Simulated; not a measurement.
# Where P_C puts its levels in the gap of C (Fd-3m)

Charge states of P_C in C (Fd-3m), set against the band edges. Model: a cell of 128 host atoms with 1 C taken out and 1 P put in.

Method: place-levels on PBEsol runs: charge-transition levels and formation energies with image-charge correction and potential alignment at the atomic sites; PAW set soft_1.

**Measured values to reproduce.**

For C, diamond (bulk crystal), “Fermi level pinning by defects can explain the large reported carbon 1s binding energy variations in diamond” (2019, arxiv:1902.02958) quotes earlier work: band gap (band gap, experimental literature value) 5.5 eV [literature value quoted in passing in the introduction; temperature not stated].

## 1. The starting structure

The cell holds 128 atoms: 127 C and 1 P. Its edges and angles: a = 10.052 Å, b = 10.052 Å, c = 10.052 Å, α = 60.0°, β = 60.0°, γ = 60.0°. It derives from C (space group Fd-3m). Nearest the centre at fractional (0.500, 0.500, 0.500): P85 at 0.00 Å, C86 at 1.54 Å, C54 at 1.54 Å, C78 at 1.54 Å, C84 at 1.54 Å, C53 at 2.51 Å, C55 at 2.51 Å, C83 at 2.51 Å.

Known beforehand: the electronic dielectric constant, 5.87, and the static one, 5.87, from a response run on this crystal (DFPT, PBEsol) at that run's own cell.

The cell's shortest repeat is 10.1 Å.

## 2. What was run first

Levels follow from differences of total energies between charge states, each relaxed by itself.

Random displacements of about 0.05 Å break the site symmetry at the start, so that the relaxation can reach a distorted minimum if there is one. Forces are taken at one point at (¼, ¼, ¼). The cell holds 1 electron more than the neutral one, with a uniform background that keeps it neutral on the whole.

The sampling was tested on the host first: at the k-points planned (1x1x1 shifted 0.25 0.25 0.25) its energy lies 0.034 eV an atom from the dense-mesh value, so the final energies take a denser sampling.

One of the inputs; charge, spin and start change from state to state.

qm1.relax/input.yaml

```yaml
crystal:
  lattice:
    - [0.0, 1.77688093, 1.77688093]
    - [1.77688093, 0.0, 1.77688093]
    - [1.77688093, 1.77688093, 0.0]
  atoms:
    - { symbol: C, position: [0.0, 0.0, 0.0] }
    - { symbol: C, position: [0.25, 0.25, 0.25] }
  supercell: [4, 4, 4]
  defects: [{ substitution: { at: 84, symbol: P } }]
total_charge: -1
basis:
  ecutwfc: 420
  xc_grid: 2
hamiltonian:
  xc: pbesol
  pseudopotentials: { kind: paw, paw: { folder: soft_1 }, xc_functional: pbe }
kpoints:
  mp_grid: { grid: [1, 1, 1], shift: [0.25, 0.25, 0.25] }
scf:
  occupations: { method: fixed }
  max_iter: 60
output:
  forces: true
  charged_corrections: { epsilon: 5.87, static_epsilon: 5.87 }
relax:
  f_tol: 0.02
  max_steps: 80
  random_displacement: { amplitude: 0.05, seed: 505 }
checkpoint:
  write: "../qm1.relax.run"
  compress: false
  write_wavefunctions: true
  write_every: 100000
```

Started as:

```console
$ dft run input.yaml --threads 4 --pin off --max-ram 7536MiB --backend cpu --events-out ev --progress --plain --runs-dir out
```

Defect states can disperse in a cell of this size, so the energy is taken again at a 2×2×2 shifted mesh, on the relaxed structure.

The run of this state that the levels use, under PBEsol:

qm1.point/input.yaml

```yaml
crystal:
  checkpoint: "../qm1.relax.run"
  host: checkpoint
total_charge: -1
basis:
  ecutwfc: 420
  xc_grid: 2
hamiltonian:
  xc: pbesol
  pseudopotentials: { kind: paw, paw: { folder: soft_1 }, xc_functional: pbe }
kpoints:
  mp_grid: { grid: [2, 2, 2], shift: [0.5, 0.5, 0.5] }
scf:
  occupations: { method: fermi_dirac, width: 0.01 }
  max_iter: 60
output:
  forces: true
  eigenvalues: true
  charged_corrections:
    epsilon: 5.87
    static_epsilon: 5.87
    defect_position: [0.5, 0.5, 0.5]
  eigenstates: { localisation: true }
  populations: true
  band_densities: [{ bands: [v1, v1] }, { bands: [c1, c1] }]
  write_density: true
  write_potential: true
  volumetric_format: npy
  elf: true
checkpoint:
  read: "../qm1.relax.run"
  write: "../qm1.point.run"
  compress: false
  write_wavefunctions: false
  write_every: 100000
```

Relaxations under PBEsol at one point at (¼, ¼, ¼); times on 4 threads of Arm Neoverse V2, shared host:

```csv
charge,moment (μB),occupations,outcome,steps,largest displacement against the far atoms (Å),time
−1,0,fixed,converged,14,0.18,2.5 min
0,1,fixed,converged,17,0.17,6.6 min
+1,0,fixed,converged,6,0.16,66 s
−1,2,fixed,converged,12,0.18,5.1 min
```

Single points under PBEsol at a 2×2×2 shifted mesh; times on 4 threads of Arm Neoverse V2, shared host:

```csv
charge,moment (μB),occupations,outcome,time
−1,0,fermi-dirac,converged,1.7 min
0,1,fermi-dirac,converged,4 min
+1,0,fermi-dirac,converged,1.7 min
−1,2,fermi-dirac,converged,3.8 min
```

Distances (Å) from P85 to the nearest atoms after relaxation with PBEsol:

```csv
charge,moment (μB),1.,2.,3.,4.,5.,6.
−1,0,C 1.68,C 1.68,C 1.69,C 1.76,C 2.46,C 2.46
−1,2,C 1.68,C 1.68,C 1.72,C 1.72,C 2.50,C 2.50
0,1,C 1.69,C 1.69,C 1.69,C 1.73,C 2.49,C 2.49
+1,0,C 1.69,C 1.69,C 1.69,C 1.69,C 2.55,C 2.55
```

## 3. place-levels, PBEsol

A charged cell interacts with its images and the background, and its potential has another zero than the host's. place-levels removes the first by a point-charge model, screened by the static dielectric constant since the ions have relaxed around the charge, and the second by comparing potentials at atoms far from the defect.

The host is a run of the defect-free crystal in the same cutoffs, grids and k-points, so that basis and sampling errors cancel in part in the differences. The host is run in a cell of 2 atoms on a matching mesh. Its band edges are searched through the zone by a band path, so the gap is smaller than, or equal to, that on the mesh. Chemical potentials are energies per atom of C (diamond) and P (black phosphorus), run with the same functional and cutoff. Carbon is taken as diamond, which semilocal functionals can put about 0.1 eV an atom over graphite.

levels.point.yaml

```yaml
host:
  run: host.point.run
states: [qm1.point.run, q0_M1.point.run, qp1.point.run, qm1_M2.point.run]
geometry_from:
  qm1.point.run: qm1.relax.run
  q0_M1.point.run: q0_M1.relax.run
  qp1.point.run: qp1.relax.run
  qm1_M2.point.run: qm1_M2.relax.run
  host.point.run: host.relax.run
chemical_potentials:
  C:
    energy: -246.668769
    dataset: "<sha256 of the dataset>"
  P:
    energy: -740.035429
    dataset: "<sha256 of the dataset>"
epsilon: 5.87
static_epsilon: 5.87
vertical:
  - { from: qm1.point.run, to: qm1.point_neutral.run }
  - { from: qp1.point.run, to: qp1.point_neutral.run }
  - { from: qm1_M2.point.run, to: qm1_M2.point_neutral.run }
```

Started as:

```console
$ dft place-levels levels.point.yaml -- --threads 4 --pin off --max-ram 7536MiB
```

Numbers of over 12 decimals in the logs are rounded to 6 here.

Output:

```text
[... repeated set-up lines and file paths are left out, and long positions are rounded to six places ...]
(+1/0) 3.646 eV above the valence edge, 0.374 eV under the conduction edge
(0/-1) 4.151 eV above the valence edge (+4.414 eV without the band-filling correction), in the conduction band
formation energy of charge +1: +3.054 eV with the Fermi level at the valence edge
formation energy of charge 0: +6.700 eV with the Fermi level at the valence edge
formation energy of charge -1: +10.851 eV with the Fermi level at the valence edge
vertical -1 to 0: no energy, since no alignment is typed
  the change from vertical[0].from (qm1.point.run) to vertical[0].to (qm1.point_neutral.run): by its potential at epsilon 5.87 it stands at 0.511 0.556 0.511, with an rms radius of about 4.1 Å (2.4 2.3 2.4 Å across the planes of the cell's vectors); [...]
vertical +1 to 0: no energy, since no alignment is typed
  the change from vertical[1].from (qp1.point.run) to vertical[1].to (qp1.point_neutral.run): by its potential at epsilon 5.87 it stands at 0.524 0.525 0.524, with an rms radius of about 3.4 Å (1.9 1.9 1.9 Å across the planes of the cell's vectors); [...]
vertical -1 to 0: no energy, since no alignment is typed
  the change from vertical[2].from (qm1_M2.point.run) to vertical[2].to (qm1_M2.point_neutral.run): by its potential at epsilon 5.87 it stands at 0.537 0.502 0.501, with an rms radius of about 4.5 Å (2.6 2.6 2.6 Å across the planes of the cell's vectors); [...]
  edges by pbesol, gap 4.020 eV; the host is sampled to repeats of 20.10 Å
  the defect's cells are sampled to repeats of 20.10 Å, like sampling
  charge +1: -32077.4485 eV with its correction of +0.521 eV, at epsilon 5.87, aligned at sites: +0.1255 eV, mean over 41 atomic sites at or beyond 5.03 Å from the defect at [0.5000, 0.5000, 0.5000], with +0.000000 for the charge's moments and without [...]
  charge 0: +0.000 eV for its dipole among its images, +0.000 omitted
  charge -1: -32042.3212 eV with its correction of +0.093 eV, at epsilon 5.87, aligned at sites: +0.3031 eV, mean over 41 atomic sites at or beyond 5.03 Å from the defect at [0.5000, 0.5000, 0.5000], with +0.000000 for the charge's moments and without [...]
  charge -1: states[3] (qm1_M2.point.run) stands 0.055 eV higher, with a moment of 2.00 μB against 0.00
  states[3] (qm1_M2.point.run): levels filled in part (TS 0.005 eV): its energy is of no whole electron's
  of states[2] (qp1.point.run): how wide its charge is, is not read beside other atoms or cores, and a band state would take no correction. [...]
  of states[0] (qm1.point.run): it parts from the run at its places by a charge that spreads by about 2.4 Å along one vector (1.4 Å or more is wide), by its potential at epsilon 5.87, taken for that of held ions (one typed too small widens it), where the cell [...]
  of states[3] (qm1_M2.point.run): it parts from the run at its places by a charge that spreads by about 2.6 Å along one vector (1.4 Å or more is wide), by its potential at epsilon 5.87, taken for that of held ions (one typed too small widens it), where the [...]
  of vertical[0].from (qm1.point.run): it parts from the run at its places by a charge that spreads by about 2.4 Å along one vector (1.4 Å or more is wide), by its potential at epsilon 5.87, taken for that of held ions (one typed too small widens it), where [...]
  of vertical[1].from (qp1.point.run): it parts from the run at its places by a charge that spreads by about 1.9 Å along one vector (1.4 Å or more is wide), by its potential at epsilon 5.87, taken for that of held ions (one typed too small widens it), where [...]
  vertical[1].to (qp1.point_neutral.run): levels filled in part (TS 0.005 eV): its energy is of no whole electron's
  of vertical[1].to (qp1.point_neutral.run): its moments are held at its close (magnetization.spin_locking), by a field of 0.040 eV a Bohr magneton, and its energy and levels are of the state that this holds: a run that lets them go can end lower
  vertical[2].from (qm1_M2.point.run): levels filled in part (TS 0.005 eV): its energy is of no whole electron's
  of vertical[2].from (qm1_M2.point.run): its moments are held at its close (magnetization.spin_locking), by a field of 0.111 eV a Bohr magneton, and its energy and levels are of the state that this holds: a run that lets them go can end lower; [...]
  vertical[2].to (qm1_M2.point_neutral.run): levels filled in part (TS 0.002 eV): its energy is of no whole electron's
  of vertical[2].to (qm1_M2.point_neutral.run): its moments are held at its close (magnetization.spin_locking), by a field of 0.010 eV a Bohr magneton, and its energy and levels are of the state that this holds: a run that lets them go can end lower
```

The job ended after 0.56 s (4 threads of Arm Neoverse V2, shared host).

Levels between the charges placed, in eV above the valence top:

```csv
,gap (eV),(+1/0),(0/−1)
PBEsol,4.02,3.65,4.15
```

Corrections by state:

```csv
charge,moment (μB),image terms and alignment (eV),band filling (eV),ε used,"over the lowest of its charge, as the program ranks them, band filling apart (eV)"
+1,0.0,0.521,-,5.87,0.000
0,1.0,0.000,-,-,0.000
−1,0.0,0.093,-0.263,5.87,0.000
−1,2.0,0.077,-,5.87,0.055
```

The charged structures listed were also run neutral, and place-levels reads from each pair, by the potential or the spins, how wide the charge is by which they differ; that can be the carrier of either run.

```csv
charge,rms radius (Å),spread where it is widest against the cell (Å),wide from (Å),reading
+1,3.4,1.94,1.42,wide
−1,4.1,2.43,1.42,wide
```

The neutral runs of these pairs need not share the spin of the lowest neutral state, and very wide values only mean spread over the cell.

From the program's caveats on the states, each cut to its opening words:

- charge +1: how wide its charge is, is not read beside other atoms or cores, and a band state would take no correction
- charge −1: it parts from the run at its places by a charge that spreads by about 2.4 Å along one vector (1.4 Å or more is wide), by its potential at epsilon 5.87, taken [...]
- charge −1: a band-filling correction moves a carrier to the host's band edge, which changes its energy by -0.263 eV
- charge −1 (2 μB): it parts from the run at its places by a charge that spreads by about 2.6 Å along one vector (1.4 Å or more is wide), by its potential at epsilon 5.87, taken [...]
- charge −1 (2 μB): its moments are held at its close (magnetization.spin_locking), by a field of 0.111 eV a Bohr magneton, and its energy and levels are of the state that this [...]

Chemical potentials of the elements' reference phases, run alike. Formation energies (elemental references), with the Fermi level at the valence top and at the conduction bottom (gap 4.02 eV):

```csv
charge,at valence top (eV),at conduction bottom (eV),correction included (eV)
+1,3.05,7.07,0.52
0,6.70,6.70,0.00
−1,10.85,6.83,-0.17
```

Fermi level (eV), lowest formation energy (eV) and a bar from the least value:
```
     0.00       3.05 
     0.37       3.42 ###
     0.73       3.78 ######
     1.10       4.15 #########
     1.46       4.51 ############
     1.83       4.88 ###############
     2.19       5.25 ##################
     2.56       5.61 #####################
     2.92       5.98 ########################
     3.29       6.34 ###########################
     3.65       6.70 ##############################
     4.02       6.70 ##############################
```

## 4. The same at the relaxations' own k-points

The relaxations' own energies give the levels at their sampling, for comparison.

levels.relax_mesh.yaml

```yaml
host:
  run: host.relax.run
states: [qm1.relax.run, q0_M1.relax.run, qp1.relax.run, qm1_M2.relax.run]
chemical_potentials:
  C:
    energy: -246.668769
    dataset: "<sha256 of the dataset>"
  P:
    energy: -740.035429
    dataset: "<sha256 of the dataset>"
```

Started as:

```console
$ dft place-levels levels.relax_mesh.yaml -- --threads 4 --pin off --max-ram 7536MiB
```

Output:

```text
(+1/0) 3.634 eV above the valence edge, 0.376 eV under the conduction edge
[...]
formation energy of charge +1: +3.145 eV with the Fermi level at the valence edge
formation energy of charge 0: +6.779 eV with the Fermi level at the valence edge
formation energy of charge -1: +10.827 eV with the Fermi level at the valence edge
  edges by pbesol, gap 4.011 eV; the host is sampled to repeats of 10.05 Å
[... the lines on each state left out ...]
```

The job ended after 0.15 s (4 threads).

Levels between neighbouring charges, in eV above the valence top:

```csv
,gap (eV),(+1/0),(0/−1)
"one point at (¼, ¼, ¼)",4.01,3.63,4.05
a 2×2×2 shifted mesh,4.02,3.65,4.15
```

Going from one point at (¼, ¼, ¼) to a 2×2×2 shifted mesh moves the levels that carry no band-filling term by up to 0.01 eV and formation energies against the elements by up to 0.09 eV; band-filling terms, which differ between samplings, are in these energies.

## 5. Results

| Item | Value |
| --- | --- |
| gap of the host | 4.02 eV (PBEsol) |
| level (plus 1/0) | 3.65 eV above the valence top |
| level (0/minus 1) | 4.15 eV above the valence top, past the conduction bottom (4.41 eV above the valence top without the band-filling term) |
| lowest of the charges placed, just above the valence top (0.02 eV) | +1 |
| lowest of the charges placed, just below the conduction bottom (0.02 eV) | 0 |
| lowest formation energy at mid-gap of the charges run, elemental references | 5.06 eV |
| standing of these levels | doubtful, see below |

**Reading.** Of the charges placed (−1, 0 and +1), the lowest changes at 3.65 eV (+1/0) above the valence top, in a gap of 4.02 eV. A neutral run at a charged structure lies 0.03 eV below the neutral state placed. Unless it holds a band carrier, charge 0 isn't at its lowest here, and with that energy the steps would read (+1/0) 3.62 eV and (0/−1) 4.18 eV, which can change which charges are lowest. (+1/0) lies nearer to a band edge than the share of the finite-size correction in it (0.52 eV), and that correction holds for a localised charge alone. Charges above +1 were not placed, so these runs say nothing of levels that involve them. States placed: +1 at 0 μB; 0 at 1 μB; −1 at 0 μB and 2 μB. Other spin states or structures, where not listed, weren't placed. The program finds carriers beyond a band edge of the host and adds a band-filling term at charge −1 (-0.26 eV); steps to such a charge show no bound level, and a defect level inside a band would be read the same way. P is taken at its element; compounds, which aren't counted here, bound the chemical potentials and would shift these formation energies. Going from one point at (¼, ¼, ¼) to a 2×2×2 shifted mesh moves the levels that carry no band-filling term by up to 0.01 eV and formation energies against the elements by up to 0.09 eV; band-filling terms, which differ between samplings, are in these energies. What this leaves open: PBEsol makes the gap too small and tends to spread out bound carriers; force components of up to 1.51 eV/Å remain in a run at the final settings.

Calculation against experiment:

```
                             quantity  measured           PBEsol
band gap (least gap of the host) (eV)       5.5  4.02 (-1.48 eV)
```

Measured values from arxiv:1902.02958 (2019).

How well it matches: The band gap is off by -1.48 eV: a clear miss. Local and semilocal functionals usually give gaps below the measured ones. Zero-point and thermal motion shift the measured gap.

[Logs are printed without paths, hosts, clocks, repeated set-up lines and the standing remarks that a program may print on its own settings, such as how far it seeks lower states.]

[Hosts, paths, dates, database ids (printed as entryN), source tags and the programs' standing remarks are cut or masked in the printed files.]

[Where a table of states has a column of steps, it counts the stored structures, which are thinned; the runs took as many ionic steps or more.]

[A defect's name tells the site on which it was built; relaxed atoms can leave that site.]

[For some hosts the program warned that the k-mesh of the response run may be too coarse for force constants and the static dielectric constant; such warnings are not shown here.]
